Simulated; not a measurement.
## Ionisation potential and electron affinity of In2Se3 (layers cut from the bulk crystal)

How far do hybrids and GW move each band edge of In2Se3 (layers cut from the bulk crystal) on an absolute scale?

Main program and level: unnamed code; density functionals and G0W0, plane waves, PAW, Coulomb interaction cut off across the vacuum.

### Step 1. Starting point

The cell holds 5 atoms: 3 Se and 2 In. Its edges and angles: a = 3.964 Å, b = 3.965 Å, c = 36.100 Å, α = 90.0°, β = 90.0°, γ = 120.0°. It derives from In2Se3. Vacuum lies along c.

The structure was relaxed with PBE-D3(BJ). In the band run's own cell and settings the largest force is 0.10 eV/Å. The runs that relaxed it are not among those shown. The default PAW set here is soft_2. Its files were made with PBE. The Coulomb interaction is cut off across the vacuum.

### Step 2. PBE, 6×6×1 mesh

Levels along a band path, at the cheap level, show where the edges lie and whether the meshes to come will hold them.

This step: DFT, PBE, plane waves, PAW.

The input, input.yaml:

```yaml
crystal:
  lattice:
    - [3.964323945, 0.0008273117, 0.0]
    - [-1.9830464137, 3.4329536581, 0.0]
    - [0.0, 0.0, 36.1]
  atoms:
    - { symbol: Se, position: [0.3359206535, 0.6692659313, 0.4108861016] }
    - { symbol: In, position: [0.669242487, 0.335924984, 0.4484169093] }
    - { symbol: Se, position: [0.002670878, 0.002662688, 0.5] }
    - { symbol: In, position: [0.336099269, 0.669400392, 0.5515830907] }
    - { symbol: Se, position: [0.6694211025, 0.3360594447, 0.5891138984] }
  periodic: [true, true, false]
kpoints:
  mp_grid: { grid: [6, 6, 1] }
  band_path:
    path:
      - [0, 0, 0]
      - [0.5, 0, 0]
      - [0.3333333333333, 0.3333333333333, 0]
      - [0, 0, 0]
    npoints: 10
hamiltonian:
  xc: pbe
scf:
  occupations: { method: fermi_dirac, width: 0.02 }
  n_extra_bands: 5
output:
  eigenvalues: true
  forces: true
  stress: true
  write_density: true
  write_potential: true
  elf: true
  volumetric_format: npy
```

On the command line:

```bash
> dft run input.yaml --threads 3 --pin off --max-ram 92160MiB --backend cuda --events-out ev --progress --plain --runs-dir out --devices 1 --max-vram 13GiB  # rebuilt from the run's record
```

Numbers of over 12 decimals in the logs are rounded to 6 here.

What it wrote:

```text
scf.n_extra_bands = 5 over 37 filled bands (N_el = 74.0): the run solves 42 bands
GPUs: using 1 of 1 available (devices: 1).
Engine: dft, x86_64-unknown-linux-gnu
Pseudopotentials: kind: paw
Pseudopotential: Se, paw, valence charge 16, recommended cutoff 420 eV (normal), Se.paw
Pseudopotential: In, paw, valence charge 13, recommended cutoff 420 eV (normal), In.paw
Functional definition: PBE
  parameter kappa = 0.804
  parameter beta = 0.066725
  exchange = pbe_x(kappa = kappa, mu = beta*pi^2/3)
  correlation = pbe_c(beta = beta)
device memory: the entry about to start is reckoned to put 6.2 GiB on a device that reports 31.6 GiB free (of which the cap on the GPU budget leaves the run 13.0 GiB)
GPU FFT provider: cuFFT
GPU libraries: cuBLAS 13.8.2, cuFFT 12.4.0, cuSOLVER 12.3.4
Crystal: 5 atoms, lattice volume = 491.356 Å³
Basis set: ecut = 420 eV, 9721 PW (Γ), exchange–correlation on 54×54×486 points (8 copies of the dense FFT grid, shifted against one another)
Bands: 42, of which v1, the nominal top of the filled ones, is band 37 counted from 1 (36 counted from 0)
Symmetry: 2 space group operations
Space group: P-1 (ITA 2), of the structure as read, at distance tolerance 7.9e-5 Å
k-points: 20 of 36
Non-local potential: Se, projectors of the file, l = 0: 2, l = 1: 2, l = 2: 3, l = 3: 1
Non-local potential: In, projectors of the file, l = 0: 2, l = 1: 2, l = 2: 2, l = 3: 2
PAW form: soft (Blöchl's): semilocal exchange-correlation on the pseudo side does not see the compensation charge
PAW one-centre angular grid: Se, 590 points (default); XC on 64 Gauss nodes
PAW one-centre angular grid: In, 590 points (default); XC on 64 Gauss nodes
Initial density: superposition of atomic densities (neutral atoms: chi_scale 0, normalization atom), corrected by the library's trained network
Initial wavefunctions: pseudopotential atomic-orbital guess
GPU buffer pool allocated for 177147 grid points (all kernels)
GPU transforms: local potential and band sums: pruned to the plane-wave sphere, on 27×27×243
Functional: x = pbe(κ = 0.804, μ = 0.219515), c = pbe(β = 0.066725)
SCF iter   1: F=—  HF=-27605.297820 eV  |F-HF|=—  |Δ(HF+E_count)|=         —  Δρ=6.59e-4  dr2=2.88e-3  ethr=1.77e-3  ⟨swp⟩=15.7  Hψ=4760  notcnv=0
preconditioner: auto → Resta (q_TF=auto, 1.990 Å⁻¹)  ε∞=1.7  [insulator: Δε(μ)=0.466 eV  Ē_g=12.917 eV  σ=0.020 eV  W_gap=1.00  n_scr=76 (ndim 8)  ℏωp=11.1 eV  f_vac=0.727  D(μ)=0.00/eV (n_scr^D=0)  ε∞_Penn≈1.7  vacuum switching on, ρ_ref=1.2e-2 e/Å³]
SCF iter   2: F=—  HF=-27605.295996 eV  |F-HF|=—  |Δ(HF+E_count)|=   1.82e-3  Δρ=3.38e-4  dr2=6.52e-4  ethr=3.89e-6  ⟨swp⟩=4.0  Hψ=2501  notcnv=0  defer=17
SCF iter   3: F=—  HF=-27605.296499 eV  |F-HF|=—  |Δ(HF+E_count)|=   5.02e-4  Δρ=1.57e-4  dr2=7.79e-4  ethr=8.81e-7  ⟨swp⟩=3.6  Hψ=1911  notcnv=0  defer=17
SCF iter   4: F=—  HF=-27605.296483 eV  |F-HF|=—  |Δ(HF+E_count)|=   1.56e-5  Δρ=6.77e-5  dr2=3.22e-5  ethr=8.81e-7  ⟨swp⟩=2.1  Hψ=1038  notcnv=0  defer=17
SCF iter   5: F=—  HF=-27605.296766 eV  |F-HF|=—  |Δ(HF+E_count)|=   2.83e-4  Δρ=2.77e-5  dr2=3.48e-6  ethr=4.35e-8  ⟨swp⟩=2.9  Hψ=1698  notcnv=0  defer=17
SCF iter   6: F=—  HF=-27605.296771 eV  |F-HF|=—  |Δ(HF+E_count)|=   5.22e-6  Δρ=8.18e-6  dr2=4.14e-7  ethr=4.71e-9  ⟨swp⟩=3.1  Hψ=1422  notcnv=0  defer=17
SCF iter   7: F=-27605.296772 eV  HF=-27605.296772 eV  |F-HF|=6.76e-8  |Δ(HF+E_count)|=   4.95e-7  Δρ=2.01e-6  dr2=4.86e-8  ethr=1.35e-10  ⟨swp⟩=21.9  Hψ=8092  notcnv=0
SCF 1 converged in 7 iterations: F = -27605.296772 eV  dr2 = 4.86e-8
  Residual-converged pass: ⟨swp⟩=1.2  Hψ=925  notcnv=0  max |occ|·‖R‖ = 7.0e-9 eV (tolerance 1.0e-8 eV)  dr2=4.86e-8  dr2_onsite=6.05e-9  max |Δocc| = 1.9e-14
[...]
device memory: the entry about to start is reckoned to put 4.1 GiB on a device that reports 31.7 GiB free (of which the cap on the GPU budget leaves the run 13.0 GiB)
NSCF: frozen V_eff on 31 k-points
WARN: The input density's exchange-correlation potential varies sharply where the density is thin. Do not read a vacuum level from v_tot or v_xc, or from such a field of the output density. On a cell that repeats whose density bears no net charge and no dipole along the vacuum's axis use v_es (v_loc + v_h of the components); under efield.dipole_correction with no amplitude use v_es + v_field, which holds any external [...]
SCF converged after 7 iterations
Free energy (F): -27605.296772 eV
Harris-Foulkes:  -27605.296772 eV  (|F-HF|=6.76e-8)
Internal energy: -27605.296771 eV  (E = F + TS)
E sigma→0 (E₀):  -27605.296771 eV
Entropy (-TS):   -0.000001 eV (-0.000 meV/atom)
Fermi energy:    -5.915875 eV
--- Per-component energies (eV) ---
  E_band       = -2237.993359
  E_kinetic    = 842.083533
  E_local      = -236209.824212  (includes V_loc(G=0)·N_el)
  E_nonlocal   = -1050.808282
  E_hartree    = 117313.715361
  E_xc         = -741.772796
  E_vxc        = -491.448277  (∫ρ·V_xc dr)
  E_paw        = -14047.454100  (= ΣΔE_a)
  E_vpaw       = 44.614795  (= ΣTr[D̂ρ^β])
  E_aug_tail   = -0.001743  (compensation charges beyond the density's cutoff)
  E_ewald      = 106288.765468
  E_smearing   = -0.000001  (= −TS)
  E_closure    = 0.000000  (closes the sum)
  Σ components = -27605.296772   (vs F -27605.296772, Δ=0.00e0)
--- Forces (eV/Å), atoms counted from 1 ---
  atom   1  Se     0.00008014     0.00009752    -0.10146165
  atom   2  In     0.00012395     0.00011741    -0.06623010
  atom   3  Se     0.00000000     0.00000000     0.00000000
  atom   4  In    -0.00012395    -0.00011741     0.06623010
  atom   5  Se    -0.00008014    -0.00009752     0.10146165
  max |Σ_I F_I| component: 1.39e-17 eV/Å
--- 2D stress c σ (N/m, compression-positive) ---
        1.716028       0.001173       0.000000
        0.001173       1.713773       0.000000
        0.000000       0.000000       0.000000
  P = ½ c Tr σ = 1.7149 N/m
--- Band table (eV; the first three rows and the last of 20) ---
  k-point 0: bands = [... 33 lower, -6.2916, -6.2912, -6.1995, -6.1990, -4.6429, -3.3210, -2.8537, -0.9569, ... 1 higher]
  k-point 1: bands = [... 33 lower, -7.0991, -6.6509, -6.5839, -6.1571, -3.6659, -3.3726, -1.8353, -0.9402, ... 1 higher]
  k-point 2: bands = [... 33 lower, -7.5168, -7.1036, -6.5182, -6.2920, -5.0494, -3.1066, -2.0785, -0.4149, ... 1 higher]
  k-point 19: bands = [... 33 lower, -7.9546, -7.3301, -6.4664, -6.3778, -5.6892, -3.3602, -2.2096, -0.6078, ... 1 higher]
```

Run time: 14 s. Hardware: 1 × NVIDIA H100 80GB HBM3 (shared by 6 runs) with 3 threads of AMD EPYC 7R13 (Zen 3), shared host; peak memory 1.2 GiB.

Numbers from this step:

* filled bands: 37
* gap: 0.4634 eV
* valence top at: k = (0.150, 0.000, 0.000)
* conduction bottom at: M
* least direct gap: 0.6886 eV
* cell height: 36.1 Å
* thickness between outer atoms: 6.434 Å
* ionisation potential (top face): 6.153 eV
* electron affinity (top face): 5.689 eV

The gap is indirect, with the least direct gap 0.23 eV higher.

The planar mean of the electrostatic potential energy by height above the sheet's middle:

```tsv
height above the sheet's middle (Å)	planar mean of the electrostatic potential energy (eV)
-7	-6.0e-4
-6	-0.0107
-5	-0.201
-4	-4.00
-3	-8.69
-2	-12.8
-1	-7.05
0	-7.66
1	-7.05
2	-12.8
3	-8.69
4	-4.00
5	-0.201
6	-0.0107
7	-6.0e-4
```

### Step 3. r2SCAN, 6×6×1 mesh

r2SCAN sits between gradient functionals and hybrids in what it does to gaps, at little more than semilocal cost.

This step: DFT, r2SCAN, plane waves, PAW.

Changes to input.yaml since step 2:

```diff
@@ -16,11 +16,11 @@
     path:
-      - [0, 0, 0]
-      - [0.5, 0, 0]
-      - [0.3333333333333, 0.3333333333333, 0]
-      - [0, 0, 0]
-    npoints: 10
+      - [0.0, 0.0, 0.0]
+      - [0.5, 0.0, 0.0]
+      - [0.3333333333, 0.3333333333, 0.0]
+      - [0.15, 0.0, 0.0]
+    npoints: 1
 hamiltonian:
-  xc: pbe
+  xc: r2scan
 scf:
-  occupations: { method: fermi_dirac, width: 0.02 }
+  occupations: { method: fixed }
   n_extra_bands: 5
```

What it wrote:

```text
[...]
GPUs: using 1 of 1 available (devices: 1).
[...]
GPU FFT provider: cuFFT
GPU libraries: cuBLAS 13.8.2, cuFFT 12.4.0, cuSOLVER 12.3.4
Crystal: 5 atoms, lattice volume = 491.356 Å³
Basis set: ecut = 500 eV, 12485 PW (Γ), exchange–correlation on 120×120×1080 points (64 copies of the dense FFT grid, shifted against one another)
Bands: 42, of which v1, the nominal top of the filled ones, is band 37 counted from 1 (36 counted from 0)
Symmetry: 2 space group operations
[...]
k-points: 20 of 36
[...]
GPU buffer pool allocated for 243000 grid points (all kernels)
[...]
SCF iter   1: F=—  HF=-27661.212456 eV  |F-HF|=—  |Δ(HF+E_count)|=         —  Δρ=3.60e-3  dr2=8.28e-2  dr2_τ=1.61e-2  ethr=1.77e-3  ⟨swp⟩=6.8  Hψ=3229  notcnv=0  defer=60
[...]
atom   2  In     0.00010408     0.00009535    -0.19616399
  atom   3  Se     0.00000000     0.00000000     0.00000000
  atom   4  In    -0.00010408    -0.00009535     0.19616399
  atom   5  Se    -0.00007086    -0.00008962    -0.18178114
  max |Σ_I F_I| component: 1.36e-20 eV/Å
--- 2D stress c σ (N/m, compression-positive) ---
       -0.160878       0.001129       0.000000
        0.001129      -0.163018       0.000000
        0.000000       0.000000       0.000000
  P = ½ c Tr σ = -0.1619 N/m
--- Band table (eV; the first three rows and the last of 20) ---
  k-point 0: bands = [... 33 lower, -6.6426, -6.6423, -6.5633, -6.5627, -4.5672, -3.1505, -2.6535, -0.8607, ... 1 higher]
  k-point 1: bands = [... 33 lower, -7.4767, -7.0225, -6.9391, -6.5378, -3.6379, -3.3208, -1.6222 (-1.6222°), -0.7282, ... 1 higher]
  k-point 2: bands = [... 33 lower, -7.8867, -7.4683, -6.8962, -6.6804, -5.1035, -3.0553, -1.8782, -0.2549, ... 1 higher]
  k-point 19: bands = [... 33 lower, -8.2850, -7.6999, -6.8448, -6.7695, -5.7765, -3.3119, -2.0328, -0.4969, ... 1 higher]
  ° read free of the cell's end (the report's vacuum.weakly_bound_levels)
[key lines of the parts left out:]
SCF converged after 7 iterations
Free energy (F): -27661.229112 eV
Fermi energy:    -6.537814 eV
```

Wall time 16 s (1 × NVIDIA H100 80GB HBM3 (shared by 6 runs) with 3 threads); peak memory 1.8 GiB.

Numbers from this step:

```
gap                             : 0.7557 eV
valence top at                  : k = (0.150, 0.000, 0.000)
conduction bottom at            : M
least direct gap                : 0.9929 eV
cell height                     : 36.1 Å
thickness between outer atoms   : 6.434 Å
ionisation potential (top face) : 6.533 eV
electron affinity (top face)    : 5.777 eV
```

The gap stands +0.29 eV against PBE.

### Step 4. HSE06, 6×6×1 mesh

HSE06 mixes in a quarter of exact exchange at short range. Exchange couples all pairs of k points, which makes a full band path dear, so levels are read on the mesh and at chosen points.

This step: DFT, HSE06, plane waves, PAW.

Changes to input.yaml since step 3:

```diff
@@ -22,3 +22,3 @@
 hamiltonian:
-  xc: r2scan
+  xc: hse06
 scf:
@@ -26,9 +26,4 @@
   n_extra_bands: 5
+  convergence: { dr2_threshold: 1.0e-10 }
 output:
   eigenvalues: true
-  forces: true
-  stress: true
-  write_density: true
-  write_potential: true
-  elf: true
-  volumetric_format: npy
```

What it wrote:

```text
[...]
GPUs: using 1 of 1 available (devices: 1).
[...]
davidson cushion auto → on  (no smearing: the cushion is to keep the highest requested band from converging to the state above it; pin scf.eigensolver.cushion to override)
[...]
GPU FFT provider: cuFFT
GPU libraries: cuBLAS 13.8.2, cuFFT 12.4.0, cuSOLVER 12.3.4
Crystal: 5 atoms, lattice volume = 491.356 Å³
Basis set: ecut = 420 eV, 9721 PW (Γ)
[...]
k-point 0: bands = [... 33 lower, -6.9119, -6.9115, -6.8178, -6.8172, -4.4936, -3.0111, -2.6482, -0.6612, ... 1 higher]
  k-point 1: bands = [... 33 lower, -7.7827, -7.3054, -7.2303, -6.7701, -3.4661, -3.1190, -1.5433, -0.6372, ... 1 higher]
  k-point 2: bands = [... 33 lower, -8.2561, -7.7997, -7.1744, -6.9207, -4.9920, -2.7991, -1.8291, -0.2160, ... 1 higher]
  k-point 19: bands = [... 33 lower, -8.6884, -8.0487, -7.1244, -7.0175, -5.7074, -3.0769, -1.9748, -0.4536, ... 1 higher]
  the weakly bound empty levels are not read free of the cell's end (exact_exchange)
[key lines of the parts left out:]
Free energy (F): -27617.839262 eV
Fermi energy:    -6.770150 eV
```

Wall time 88 s (1 × NVIDIA H100 80GB HBM3 (shared by 6 runs) with 3 threads); peak memory 2.6 GiB; 2.1 min of CPU time.

Numbers from this step:

| Quantity | Value |
| --- | --- |
| gap | 1.058 eV |
| valence top at | k = (0.150, 0.000, 0.000) |
| conduction bottom at | M |
| least direct gap | 1.310 eV |
| ionisation potential (top face) | 6.766 eV |
| electron affinity (top face) | 5.708 eV |

The gap stands +0.59 eV against PBE.

(Part 1 of 2 ends here.)

[Paths, hosts, dates, memory and timing lines, banners, echoed tables and standing remarks are left out of the program output.]

[Logs are printed without paths, hosts, clocks, repeated set-up lines and the standing remarks that a program may print on its own settings, such as how far it seeks lower states.]

[Runs of the session that timed out or met a known fault of the program may be left out.]

[Cells called generated may have been cut or substituted from an entry of the Crystallography Open Database or the Materials Project.]

[Hosts, paths, dates, database ids (printed as entryN), source tags and the programs' standing remarks are cut or masked in the printed files.]
